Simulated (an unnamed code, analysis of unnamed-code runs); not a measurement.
# Migration in BaSnF6 (R-3): V_F hop (2.7 Å), charge +1, part 3 of 4

Wanted: path and barrier of a jump of F in BaSnF6 (R-3) at charge +1. The case: V_F hop (2.7 Å), in a cell of 64 host atoms with 1 F taken out.

unnamed code; plane-wave PAW DFT, PBEsol; nudged elastic band between two relaxed defect structures at fixed charge in a uniform background.

So far: The structure; Relaxation of the start point, charge +1; Relaxation of the end point, charge +1.

## 4. Nudged elastic band, charge +1

5 movable images are laid between the ends on a pair-potential path, which keeps atoms from colliding in the first guess. Each image feels the true force across the path and a spring force along it. The highest image is set to climb to the top of the path.

This step: plane-wave PAW DFT, PBEsol; nudged elastic band between two relaxed defect structures at fixed charge in a uniform background.

File qp1.neb/input.yaml:

```yaml
crystal:
  lattice:
    - [7.42103056, 4.28453396, 4.90544126]
    - [-7.42103056, 4.28453396, 4.90544126]
    - [0.0, -8.56906801, 4.90544117]
  atoms:
    - { symbol: Ba, position: [0.00818319, 0.00778545, -0.00312591] }
    - { symbol: Sn, position: [0.25538053, 0.25307758, 0.25223222] }
    - { symbol: F, position: [0.13250236, 0.09013575, 0.28791369] }
    - { symbol: F, position: [0.2878086, 0.13217822, 0.08594715] }
    - { symbol: F, position: [0.41885257, 0.21551118, 0.37185805] }
    - { symbol: F, position: [0.22040957, 0.372178, 0.41816783] }
    - { symbol: F, position: [0.37977922, 0.41805347, 0.22059226] }
    - { symbol: F, position: [0.09161132, 0.28746199, 0.13040513] }
    - { symbol: Ba, position: [0.00637999, 0.00528981, 0.50556647] }
    - { symbol: Sn, position: [0.24862518, 0.2479564, 0.74727919] }
    - { symbol: F, position: [0.13017333, 0.08140765, 0.78025076] }
    - { symbol: F, position: [0.28361812, 0.13001628, 0.58164757] }
    - { symbol: F, position: [0.41474864, 0.21470894, 0.86599123] }
    - { symbol: F, position: [0.21494672, 0.36709702, 0.91289974] }
    - { symbol: F, position: [0.36817686, 0.41534087, 0.71577608] }
    - { symbol: F, position: [0.0836254, 0.28187444, 0.62771581] }
    - { symbol: Ba, position: [0.00290865, 0.49620308, -0.00178811] }
    - { symbol: Sn, position: [0.2520626, 0.74607004, 0.24983093] }
    - { symbol: F, position: [0.13034594, 0.5838698, 0.28741617] }
    - { symbol: F, position: [0.27972697, 0.62472101, 0.08208868] }
    - { symbol: F, position: [0.41975312, 0.70558248, 0.36445767] }
    - { symbol: F, position: [0.22197424, 0.86798452, 0.41619963] }
    - { symbol: F, position: [0.37258073, 0.9100453, 0.21340318] }
    - { symbol: F, position: [0.08313218, 0.78308734, 0.13533708] }
    - { symbol: Ba, position: [1.456e-05, 0.49870462, 0.49990138] }
    - { symbol: Sn, position: [0.24747243, 0.75154522, 0.74991574] }
    - { symbol: F, position: [0.12756487, 0.58533222, 0.7825418] }
    - { symbol: F, position: [0.28403302, 0.63181497, 0.58559889] }
    - { symbol: F, position: [0.41263942, 0.71742661, 0.87111321] }
    - { symbol: F, position: [0.21277793, 0.87057873, 0.91575155] }
    - { symbol: F, position: [0.36740563, 0.91761585, 0.71685448] }
    - { symbol: F, position: [0.08256783, 0.78561896, 0.62831434] }
    - { symbol: Ba, position: [0.49635012, 0.00415314, -0.00426371] }
    - { symbol: Sn, position: [0.7482115, 0.25288002, 0.24554561] }
    - { symbol: F, position: [0.63112761, 0.08495552, 0.27986956] }
    - { symbol: F, position: [0.78504156, 0.13237096, 0.08190397] }
    - { symbol: F, position: [0.90699322, 0.22135713, 0.37638613] }
    - { symbol: F, position: [0.70474612, 0.38831393, 0.39631384] }
    - { symbol: F, position: [0.87557224, 0.41330956, 0.2124112] }
    - { symbol: F, position: [0.58418109, 0.2862852, 0.12264544] }
    - { symbol: Ba, position: [0.49779655, -0.00062307, 0.50009635] }
    - { symbol: Sn, position: [0.75135121, 0.24749765, 0.74866906] }
    - { symbol: F, position: [0.63176623, 0.08374412, 0.78677226] }
    - { symbol: F, position: [0.78362206, 0.12263209, 0.5851984] }
    - { symbol: F, position: [0.91945502, 0.21774557, 0.86823463] }
    - { symbol: F, position: [0.71745737, 0.37127943, 0.91137013] }
    - { symbol: F, position: [0.86838561, 0.41132261, 0.70785807] }
    - { symbol: F, position: [0.58588183, 0.28059884, 0.62701509] }
    - { symbol: Ba, position: [0.49073925, 0.49369991, -0.01239856] }
    - { symbol: Sn, position: [0.76221422, 0.77004163, 0.23932017] }
    - { symbol: F, position: [0.76623393, 0.61233431, 0.10078867] }
    - { symbol: F, position: [0.90866623, 0.7148673, 0.36278496] }
    - { symbol: F, position: [0.71276818, 0.86264527, 0.40844397] }
    - { symbol: F, position: [0.87819859, 0.93285844, 0.21075167] }
    - { symbol: F, position: [0.57529901, 0.76018903, 0.14474492] }
    - { symbol: Ba, position: [0.49384057, 0.49715429, 0.51251108] }
    - { symbol: Sn, position: [0.74817374, 0.7500284, 0.7556791] }
    - { symbol: F, position: [0.62504896, 0.58319447, 0.78400724] }
    - { symbol: F, position: [0.78305727, 0.63369581, 0.58776559] }
    - { symbol: F, position: [0.90791249, 0.7101441, 0.87985059] }
    - { symbol: F, position: [0.70984422, 0.86070308, 0.92686889] }
    - { symbol: F, position: [0.87105202, 0.9159852, 0.72782824] }
    - { symbol: F, position: [0.58579491, 0.78833464, 0.63431218] }
total_charge: 1
basis:
  ecutwfc: 420
  xc_grid: 2
hamiltonian:
  xc: pbesol
kpoints:
  mp_grid: { grid: [1, 1, 1], shift: [0.25, 0.25, 0.25] }
scf:
  occupations: { method: fixed }
  max_iter: 150
output:
  forces: true
neb:
  images: 5
  f_tol: 0.04
  climbing: true
  initial_path: idpp
  max_iterations: 45
  order_check: false
  final_atoms:
    - { symbol: Ba, position: [0.00056352, -0.00053404, -0.00157552] }
    - { symbol: Sn, position: [0.25048098, 0.24689257, 0.25111309] }
[... 4 atom lines left out ...]
    - { symbol: F, position: [0.37185298, 0.41190896, 0.21693307] }
[... 30 atom lines left out ...]
    - { symbol: F, position: [0.71427034, 0.37212074, 0.40956118] }
    - { symbol: F, position: [0.86515779, 0.41952205, 0.20497247] }
    - { symbol: F, position: [0.5829645, 0.27948014, 0.12413435] }
[... 5 atom lines left out ...]
    - { symbol: F, position: [0.72125209, 0.37955616, 0.9174611] }
[... 2 atom lines left out ...]
    - { symbol: Ba, position: [0.4881809, 0.49001525, -0.00677599] }
    - { symbol: Sn, position: [0.73985287, 0.76155867, 0.2697715] }
    - { symbol: F, position: [0.64510362, 0.57486293, 0.26065053] }
    - { symbol: F, position: [0.90902211, 0.7124861, 0.36273927] }
    - { symbol: F, position: [0.71123593, 0.87785985, 0.43238431] }
    - { symbol: F, position: [0.8631483, 0.90815512, 0.21453588] }
    - { symbol: F, position: [0.60193733, 0.76471331, 0.11135907] }
[... 7 atom lines left out ...]
    - { symbol: F, position: [0.58256318, 0.78441094, 0.63169033] }
```

Started as:

```bash
dft run input.yaml --threads 8 --pin off --max-ram 26378MiB --backend cpu --events-out ev --progress --plain --runs-dir out
```

Numbers of over 12 decimals in the logs are rounded to 6 here.

The program printed:

```text
[...]
Warning: neb: disabling space-group detection — the band's intermediate images generally break the endpoint symmetry, so the full k-mesh is solved, and no spatial operation symmetrises the density, except that a semilocal band can use its path's symmetry [...]
[...]
parallel-image band execution: 5 concurrent image workers
NEB image 0
Crystal: 63 atoms, lattice volume = 935.830 Å³
Basis set: ecut = 420 eV, 18341 PW (Γ), exchange–correlation on 144×144×144 points (8 copies of the dense FFT grid, shifted against one another)
Bands: 323, of which v1, the nominal top of the filled ones, is band 260 counted from 1 (259 counted from 0)
Symmetry: 1 space group operations
k-points: 1
[...]
SCF iter   1: F=—  HF=-132189.149815 eV  |F-HF|=—  |Δ(HF+E_count)|=         —  Δρ=9.49e-3  dr2=6.20e-1  ethr=1.77e-3  ⟨swp⟩=4.0  Hψ=1146  notcnv=0  defer=56
[...]
SCF iter   9: F=-132188.977762 eV  HF=-132188.977761 eV  |F-HF|=9.07e-8  |Δ(HF+E_count)|=   3.17e-7  Δρ=2.11e-6  dr2=5.43e-8  ethr=1.92e-11  ⟨swp⟩=4.0  Hψ=1359  notcnv=0
SCF 1 converged in 9 iterations: F = -132188.977762 eV  dr2 = 5.43e-8
[...]
NSCF: frozen V_eff on 1 k-points
NEB image 6
SCF iter   1: F=—  HF=-132189.149806 eV  |F-HF|=—  |Δ(HF+E_count)|=         —  Δρ=9.49e-3  dr2=6.20e-1  ethr=1.77e-3  ⟨swp⟩=4.0  Hψ=1146  notcnv=0  defer=57
[...]
SCF iter   9: F=-132188.977980 eV  HF=-132188.977979 eV  |F-HF|=9.44e-8  |Δ(HF+E_count)|=   3.30e-7  Δρ=2.17e-6  dr2=5.61e-8  ethr=1.92e-11  ⟨swp⟩=4.0  Hψ=1359  notcnv=0
SCF 2 converged in 9 iterations: F = -132188.977980 eV  dr2 = 5.61e-8
[...]
NEB end point (image 0): max|allowed force component| = 1.155e-2 eV/Å (the criterion of neb.relax_end_points is 1.000e-2)
NEB end point (image 6): max|allowed force component| = 5.974e-3 eV/Å (the criterion of neb.relax_end_points is 1.000e-2)
NEB image 1
SCF iter   1: F=—  HF=-132188.970078 eV  |F-HF|=—  |Δ(HF+E_count)|=         —  Δρ=9.47e-3  dr2=6.12e-1  ethr=1.77e-3  ⟨swp⟩=4.0  Hψ=1146  notcnv=0  defer=57
[...]
SCF iter   9: F=-132188.802041 eV  HF=-132188.802041 eV  |F-HF|=5.99e-8  |Δ(HF+E_count)|=   1.74e-7  Δρ=2.32e-6  dr2=5.06e-8  ethr=1.92e-11  ⟨swp⟩=4.0  Hψ=1328  notcnv=0
SCF 3 converged in 9 iterations: F = -132188.802041 eV  dr2 = 5.06e-8
NEB image 2
SCF iter   1: F=—  HF=-132188.649736 eV  |F-HF|=—  |Δ(HF+E_count)|=         —  Δρ=9.45e-3  dr2=6.10e-1  ethr=1.77e-3  ⟨swp⟩=4.0  Hψ=1146  notcnv=0  defer=57
[...]
SCF iter   9: F=-132188.482362 eV  HF=-132188.482362 eV  |F-HF|=3.66e-8  |Δ(HF+E_count)|=   9.14e-8  Δρ=2.10e-6  dr2=3.59e-8  ethr=1.92e-11  ⟨swp⟩=5.0  Hψ=1167  notcnv=0
SCF 4 converged in 9 iterations: F = -132188.482362 eV  dr2 = 3.59e-8
NEB image 3
SCF iter   1: F=—  HF=-132188.509148 eV  |F-HF|=—  |Δ(HF+E_count)|=         —  Δρ=9.43e-3  dr2=6.05e-1  ethr=1.77e-3  ⟨swp⟩=4.0  Hψ=1136  notcnv=0  defer=57
[...]
SCF iter   9: F=-132188.342505 eV  HF=-132188.342505 eV  |F-HF|=2.86e-8  |Δ(HF+E_count)|=   5.83e-8  Δρ=1.96e-6  dr2=2.97e-8  ethr=1.92e-11  ⟨swp⟩=5.0  Hψ=1167  notcnv=0
SCF 5 converged in 9 iterations: F = -132188.342505 eV  dr2 = 2.97e-8
NEB image 4
SCF iter   1: F=—  HF=-132188.660645 eV  |F-HF|=—  |Δ(HF+E_count)|=         —  Δρ=9.45e-3  dr2=6.08e-1  ethr=1.77e-3  ⟨swp⟩=4.0  Hψ=1147  notcnv=0  defer=58
[...]
SCF iter   9: F=-132188.493665 eV  HF=-132188.493665 eV  |F-HF|=3.52e-8  |Δ(HF+E_count)|=   8.88e-8  Δρ=2.13e-6  dr2=3.62e-8  ethr=1.92e-11  ⟨swp⟩=5.0  Hψ=1164  notcnv=0
SCF 6 converged in 9 iterations: F = -132188.493665 eV  dr2 = 3.62e-8
NEB image 5
SCF iter   1: F=—  HF=-132188.974837 eV  |F-HF|=—  |Δ(HF+E_count)|=         —  Δρ=9.46e-3  dr2=6.10e-1  ethr=1.77e-3  ⟨swp⟩=4.0  Hψ=1147  notcnv=0  defer=57
[...]
SCF iter   9: F=-132188.807596 eV  HF=-132188.807596 eV  |F-HF|=4.82e-8  |Δ(HF+E_count)|=   1.67e-7  Δρ=2.37e-6  dr2=5.03e-8  ethr=1.92e-11  ⟨swp⟩=5.0  Hψ=1164  notcnv=0
SCF 7 converged in 9 iterations: F = -132188.807596 eV  dr2 = 5.03e-8
NEB iter   1: max|band force component| = 4.613e0 eV/Å  barrier→ = 0.6353 eV  barrier← = 0.6355 eV  Δτ_max = 0.2000 Å  (63 SCF iters)
NEB image 1
[...]
iter 1 solved again at ethr=5.25e-5 eV; its pass at ethr=3.10e-3 eV (dr2=2.73e-1 eV) is discarded
[...]
SCF iter   9: F=-132188.915835 eV  HF=-132188.915835 eV  |F-HF|=3.04e-8  |Δ(HF+E_count)|=   6.65e-8  Δρ=1.64e-6  dr2=2.10e-8  ethr=1.92e-11  ⟨swp⟩=4.0  Hψ=1381  notcnv=0
SCF 8 converged in 9 iterations: F = -132188.915835 eV  dr2 = 2.10e-8
NEB image 2
[...]
SCF iter   9: F=-132188.814575 eV  HF=-132188.814575 eV  |F-HF|=4.72e-8  |Δ(HF+E_count)|=   9.38e-8  Δρ=2.35e-6  dr2=4.17e-8  ethr=1.92e-11  ⟨swp⟩=4.0  Hψ=1418  notcnv=0
SCF 9 converged in 9 iterations: F = -132188.814575 eV  dr2 = 4.17e-8
NEB image 3
[...]
SCF iter   9: F=-132188.775673 eV  HF=-132188.775673 eV  |F-HF|=4.34e-8  |Δ(HF+E_count)|=   4.76e-8  Δρ=2.72e-6  dr2=5.31e-8  ethr=1.92e-11  ⟨swp⟩=4.0  Hψ=1499  notcnv=0
SCF 10 converged in 9 iterations: F = -132188.775673 eV  dr2 = 5.31e-8
NEB image 4
[...]
SCF iter   9: F=-132188.825046 eV  HF=-132188.825046 eV  |F-HF|=4.78e-8  |Δ(HF+E_count)|=   8.45e-8  Δρ=2.35e-6  dr2=4.16e-8  ethr=1.92e-11  ⟨swp⟩=4.0  Hψ=1493  notcnv=0
SCF 11 converged in 9 iterations: F = -132188.825046 eV  dr2 = 4.16e-8
NEB image 5
[...]
SCF iter   9: F=-132188.920946 eV  HF=-132188.920946 eV  |F-HF|=3.26e-8  |Δ(HF+E_count)|=   6.28e-8  Δρ=1.65e-6  dr2=2.11e-8  ethr=1.92e-11  ⟨swp⟩=4.0  Hψ=1270  notcnv=0
SCF 12 converged in 9 iterations: F = -132188.920946 eV  dr2 = 2.11e-8
NEB iter   2: max|band force component| = 1.258e0 eV/Å  barrier→ = 0.2021 eV  barrier← = 0.2023 eV  Δτ_max = 0.1523 Å  (45 SCF iters)
NEB image 1
[...]
SCF iter   9: F=-132188.939830 eV  HF=-132188.939830 eV  |F-HF|=2.52e-8  |Δ(HF+E_count)|=   4.53e-8  Δρ=1.81e-6  dr2=2.58e-8  ethr=1.92e-11  ⟨swp⟩=4.0  Hψ=1215  notcnv=0
SCF 13 converged in 9 iterations: F = -132188.939830 eV  dr2 = 2.58e-8
NEB image 2
[...]
SCF iter   9: F=-132188.887840 eV  HF=-132188.887840 eV  |F-HF|=4.42e-8  |Δ(HF+E_count)|=   8.21e-8  Δρ=2.39e-6  dr2=4.44e-8  ethr=1.92e-11  ⟨swp⟩=4.0  Hψ=1371  notcnv=0
SCF 14 converged in 9 iterations: F = -132188.887840 eV  dr2 = 4.44e-8
NEB image 3
[...]
SCF iter   9: F=-132188.867987 eV  HF=-132188.867987 eV  |F-HF|=4.33e-8  |Δ(HF+E_count)|=   9.21e-8  Δρ=2.42e-6  dr2=4.67e-8  ethr=1.92e-11  ⟨swp⟩=4.0  Hψ=1401  notcnv=0
SCF 15 converged in 9 iterations: F = -132188.867987 eV  dr2 = 4.67e-8
NEB image 4
[...]
SCF iter   9: F=-132188.899024 eV  HF=-132188.899024 eV  |F-HF|=3.51e-8  |Δ(HF+E_count)|=   7.54e-8  Δρ=2.27e-6  dr2=4.01e-8  ethr=1.92e-11  ⟨swp⟩=4.0  Hψ=1353  notcnv=0
SCF 16 converged in 9 iterations: F = -132188.899024 eV  dr2 = 4.01e-8
NEB image 5
[...]
SCF iter   9: F=-132188.947221 eV  HF=-132188.947221 eV  |F-HF|=1.68e-8  |Δ(HF+E_count)|=   3.27e-8  Δρ=1.71e-6  dr2=2.15e-8  ethr=1.92e-11  ⟨swp⟩=5.0  Hψ=1158  notcnv=0
SCF 17 converged in 9 iterations: F = -132188.947221 eV  dr2 = 2.15e-8
NEB iter   3: max|band force component| = 4.096e-1 eV/Å  barrier→ = 0.1098 eV  barrier← = 0.1100 eV  CI = image 3  Δτ_max = 0.0416 Å  (45 SCF iters)
[...]
NEB iter   4: max|band force component| = 1.169e-1 eV/Å  barrier→ = 0.0638 eV  barrier← = 0.0640 eV  CI = image 3  Δτ_max = 0.0131 Å  (40 SCF iters)
[...]
NEB iter   5: max|band force component| = 3.773e-2 eV/Å  barrier→ = 0.0598 eV  barrier← = 0.0600 eV  CI = image 3  Δτ_max = 0.0104 Å  (33 SCF iters)
NEB image 3
[...]
SCF iter   6: F=-132188.918832 eV  HF=-132188.918832 eV  |F-HF|=1.71e-8  |Δ(HF+E_count)|=   1.72e-7  Δρ=3.13e-6  dr2=7.62e-8  ethr=1.92e-11  ⟨swp⟩=5.0  Hψ=1155  notcnv=0
SCF 28 converged in 6 iterations: F = -132188.918832 eV  dr2 = 7.62e-8
NEB image 1
[...]
NEB image 2
[...]
NEB image 4
[...]
NEB image 5
[...]
NEB image 3
[...]
the band table was solved once a step of the walk had ended and its energy, with any forces and stress, was formed, with the checks that follow a solve (1459 applications of the Hamiltonian). They found nothing against the state; [...]
NEB iter   6: max|band force component| = 3.426e-2 eV/Å  barrier→ = 0.0589 eV  barrier← = 0.0591 eV  CI = image 3  Δτ_max = 0.0000 Å  (6 SCF iters)
SCF converged after 6 iterations
Free energy (F): -132188.918832 eV
[...]
Internal energy: -132188.918832 eV  (E = F + TS)
E sigma→0 (E₀):  -132188.918832 eV
Fermi energy:    3.290024 eV
[...]
--- Forces (eV/Å), atoms counted from 1 ---
  atom   1  Ba    -0.00132771     0.00368649    -0.00182624
  atom   2  Sn     0.00202059     0.00159792     0.00452588
  [... 35 atoms left out ...]
  atom  38  F     -0.00294662     0.00102235    -0.00324323
  atom  39  F     -0.00016268    -0.00282677     0.00398985
  atom  40  F      0.00511000    -0.00237872     0.00104595
  [... 5 atoms left out ...]
  atom  46  F      0.00107478    -0.00117462     0.00411862
  [... 2 atoms left out ...]
  atom  49  Ba    -0.00513091     0.00282542     0.00023883
  atom  50  Sn     0.01793169    -0.00420842    -0.02194802
  atom  51  F     -0.02304194     0.00344668     0.03008698
  atom  52  F      0.01295783    -0.00184409     0.00409382
  atom  53  F      0.00786137     0.00259316     0.00168236
  [... 1 atom left out ...]
  atom  55  F     -0.01307689     0.00512704    -0.01722239
  [... 8 atoms left out ...]
  max |Σ_I F_I| component: 1.53e-4 eV/Å
--- Band table (eV) ---
[...]
this run last wrote the band of iteration 6 to <dir>; this run last wrote the band within `neb.f_tol` of iteration 5 to <dir>
--- NEB band (7 images, 6 band iterations, 232 SCF iterations) ---
  forward barrier  = 0.058930 eV
  backward barrier = 0.059148 eV
  climbing image's point = of an order that was not read
  energies are F+E_penalty+E_count in eV, relative to image 0
  image     s (Å)  Δ vs image 0  max|band force component| (eV/Å)
      0    0.0000      0.000000                                 —
      1    0.4180      0.015450                          2.048e-2
      2    0.8361      0.046354                          3.426e-2
  *   3    1.2509      0.058930                          3.009e-2
      4    1.6861      0.043869                          2.934e-2
      5    2.1126      0.015249                          1.877e-2
      6    2.5390     -0.000218                                 —
  climbing-image geometry (image 3):
  cell:  # Å, volume = 935.8304 Å³
    - [7.42103056, 4.28453396, 4.90544126]
    - [-7.42103056, 4.28453396, 4.90544126]
    - [0.0, -8.56906801, 4.90544117]
  atoms:
    - { symbol: Ba, position: [0.004963, 0.003140, -0.002662] }
    - { symbol: Sn, position: [0.254568, 0.249025, 0.251613] }
    - { symbol: F, position: [0.131822, 0.085542, 0.286746] }
    - { symbol: F, position: [0.287867, 0.129217, 0.085481] }
    - { symbol: F, position: [0.418680, 0.214278, 0.372576] }
    - { symbol: F, position: [0.219140, 0.369167, 0.416605] }
    - { symbol: F, position: [0.377838, 0.414219, 0.218966] }
    - { symbol: F, position: [0.091836, 0.283303, 0.128678] }
    - { symbol: Ba, position: [0.006626, 0.004584, 0.505062] }
    - { symbol: Sn, position: [0.247033, 0.247036, 0.746232] }
    - { symbol: F, position: [0.128649, 0.081152, 0.779998] }
    - { symbol: F, position: [0.281339, 0.128925, 0.580337] }
    - { symbol: F, position: [0.413325, 0.214993, 0.865053] }
    - { symbol: F, position: [0.214000, 0.366491, 0.912457] }
    - { symbol: F, position: [0.365584, 0.413839, 0.712932] }
    - { symbol: F, position: [0.082385, 0.282268, 0.627689] }
    - { symbol: Ba, position: [0.009732, 0.492770, -0.002747] }
    - { symbol: Sn, position: [0.254486, 0.746605, 0.250128] }
    - { symbol: F, position: [0.132716, 0.584880, 0.288632] }
    - { symbol: F, position: [0.281781, 0.624493, 0.082138] }
    - { symbol: F, position: [0.426266, 0.703336, 0.356727] }
    - { symbol: F, position: [0.227204, 0.866258, 0.418802] }
    - { symbol: F, position: [0.372608, 0.911963, 0.214680] }
    - { symbol: F, position: [0.085369, 0.781607, 0.134853] }
    - { symbol: Ba, position: [-0.000286, 0.498751, 0.498231] }
    - { symbol: Sn, position: [0.248694, 0.751126, 0.748525] }
    - { symbol: F, position: [0.127875, 0.585154, 0.781254] }
    - { symbol: F, position: [0.285887, 0.631951, 0.583841] }
    - { symbol: F, position: [0.412322, 0.716002, 0.870305] }
    - { symbol: F, position: [0.210714, 0.868595, 0.913661] }
    - { symbol: F, position: [0.368286, 0.918460, 0.717578] }
    - { symbol: F, position: [0.083993, 0.783977, 0.626322] }
    - { symbol: Ba, position: [0.498552, 0.003752, -0.002731] }
    - { symbol: Sn, position: [0.750958, 0.252597, 0.244686] }
    - { symbol: F, position: [0.634392, 0.086025, 0.283070] }
    - { symbol: F, position: [0.787219, 0.130101, 0.082140] }
    - { symbol: F, position: [0.909955, 0.218999, 0.374630] }
    - { symbol: F, position: [0.710233, 0.385741, 0.398231] }
    - { symbol: F, position: [0.881862, 0.409989, 0.209601] }
    - { symbol: F, position: [0.585109, 0.281607, 0.121545] }
    - { symbol: Ba, position: [0.497230, 0.004315, 0.505005] }
    - { symbol: Sn, position: [0.752910, 0.251298, 0.751397] }
    - { symbol: F, position: [0.631414, 0.088328, 0.787970] }
    - { symbol: F, position: [0.786142, 0.126142, 0.588925] }
    - { symbol: F, position: [0.920024, 0.218289, 0.870240] }
    - { symbol: F, position: [0.721806, 0.376805, 0.914964] }
    - { symbol: F, position: [0.871468, 0.414064, 0.710789] }
    - { symbol: F, position: [0.587416, 0.284561, 0.629499] }
    - { symbol: Ba, position: [0.485796, 0.490915, -0.012165] }
    - { symbol: Sn, position: [0.748413, 0.773051, 0.254964] }
    - { symbol: F, position: [0.705110, 0.579897, 0.176351] }
    - { symbol: F, position: [0.910167, 0.729603, 0.368774] }
    - { symbol: F, position: [0.705002, 0.869808, 0.422765] }
    - { symbol: F, position: [0.871175, 0.922569, 0.207899] }
    - { symbol: F, position: [0.584137, 0.789485, 0.131405] }
    - { symbol: Ba, position: [0.493513, 0.495227, 0.509725] }
    - { symbol: Sn, position: [0.746320, 0.747229, 0.753750] }
    - { symbol: F, position: [0.622649, 0.581930, 0.784518] }
    - { symbol: F, position: [0.780673, 0.630494, 0.585808] }
    - { symbol: F, position: [0.898588, 0.702869, 0.886185] }
    - { symbol: F, position: [0.711049, 0.866444, 0.919321] }
    - { symbol: F, position: [0.874511, 0.908797, 0.724740] }
    - { symbol: F, position: [0.583044, 0.785044, 0.633383] }
```

Run time: 6.3 min. Hardware: 8 threads of Arm Neoverse V1, shared host; peak memory 7.7 GiB.

Images along the path:

| image | path (Å) | energy (eV) | F51: x, y, z (Å) |
| --- | --- | --- | --- |
| 0 | 0.000 | 0.0000 | 1.142, 5.043, 7.257 |
| 1 | 0.418 | 0.0155 | 1.091, 4.733, 7.211 |
| 2 | 0.836 | 0.0464 | 1.024, 4.369, 7.180 |
| 3 | 1.251 | 0.0589 | 0.929, 3.994, 7.169 |
| 4 | 1.686 | 0.0439 | 0.803, 3.620, 7.182 |
| 5 | 2.113 | 0.0152 | 0.654, 3.285, 7.212 |
| 6 | 2.539 | -0.0002 | 0.521, 2.993, 7.263 |

Numbers from this step:

```
free energy      : -132188.9188 eV
barrier forward  : 0.05893 eV
barrier backward : 0.05915 eV
end less start   : -2.18e-4 eV
hop length       : 2.141 Å
```

Track of the atom that was set to move:

| image | x (Å) | y (Å) | z (Å) | nearest neighbour | distance (Å) |
| --- | --- | --- | --- | --- | --- |
| 0 | 1.142 | 5.043 | 7.257 | Sn | 1.943 |
| 1 | 1.091 | 4.733 | 7.211 | Sn | 1.938 |
| 2 | 1.024 | 4.369 | 7.18 | Sn | 1.933 |
| 3 | 0.929 | 3.994 | 7.169 | Sn | 1.934 |
| 4 | 0.803 | 3.62 | 7.182 | Sn | 1.932 |
| 5 | 0.654 | 3.285 | 7.212 | Sn | 1.936 |
| 6 | 0.521 | 2.993 | 7.263 | Sn | 1.941 |

The band met its tolerance of 0.04 eV/Å after 6 iterations, with image 3 on top (the start counts as 0). F51, which moves farthest between the ends, has 1 Sn at 1.94 Å nearest at the start and 1 Sn at 1.93 Å at the top.

(Part 3 of 4 ends here.)

[Logs are printed without paths, hosts, clocks, repeated set-up lines and the standing remarks that a program may print on its own settings, such as how far it seeks lower states.]

[Hosts, paths, dates, database ids (printed as entryN), source tags and the programs' standing remarks are cut or masked in the printed files.]
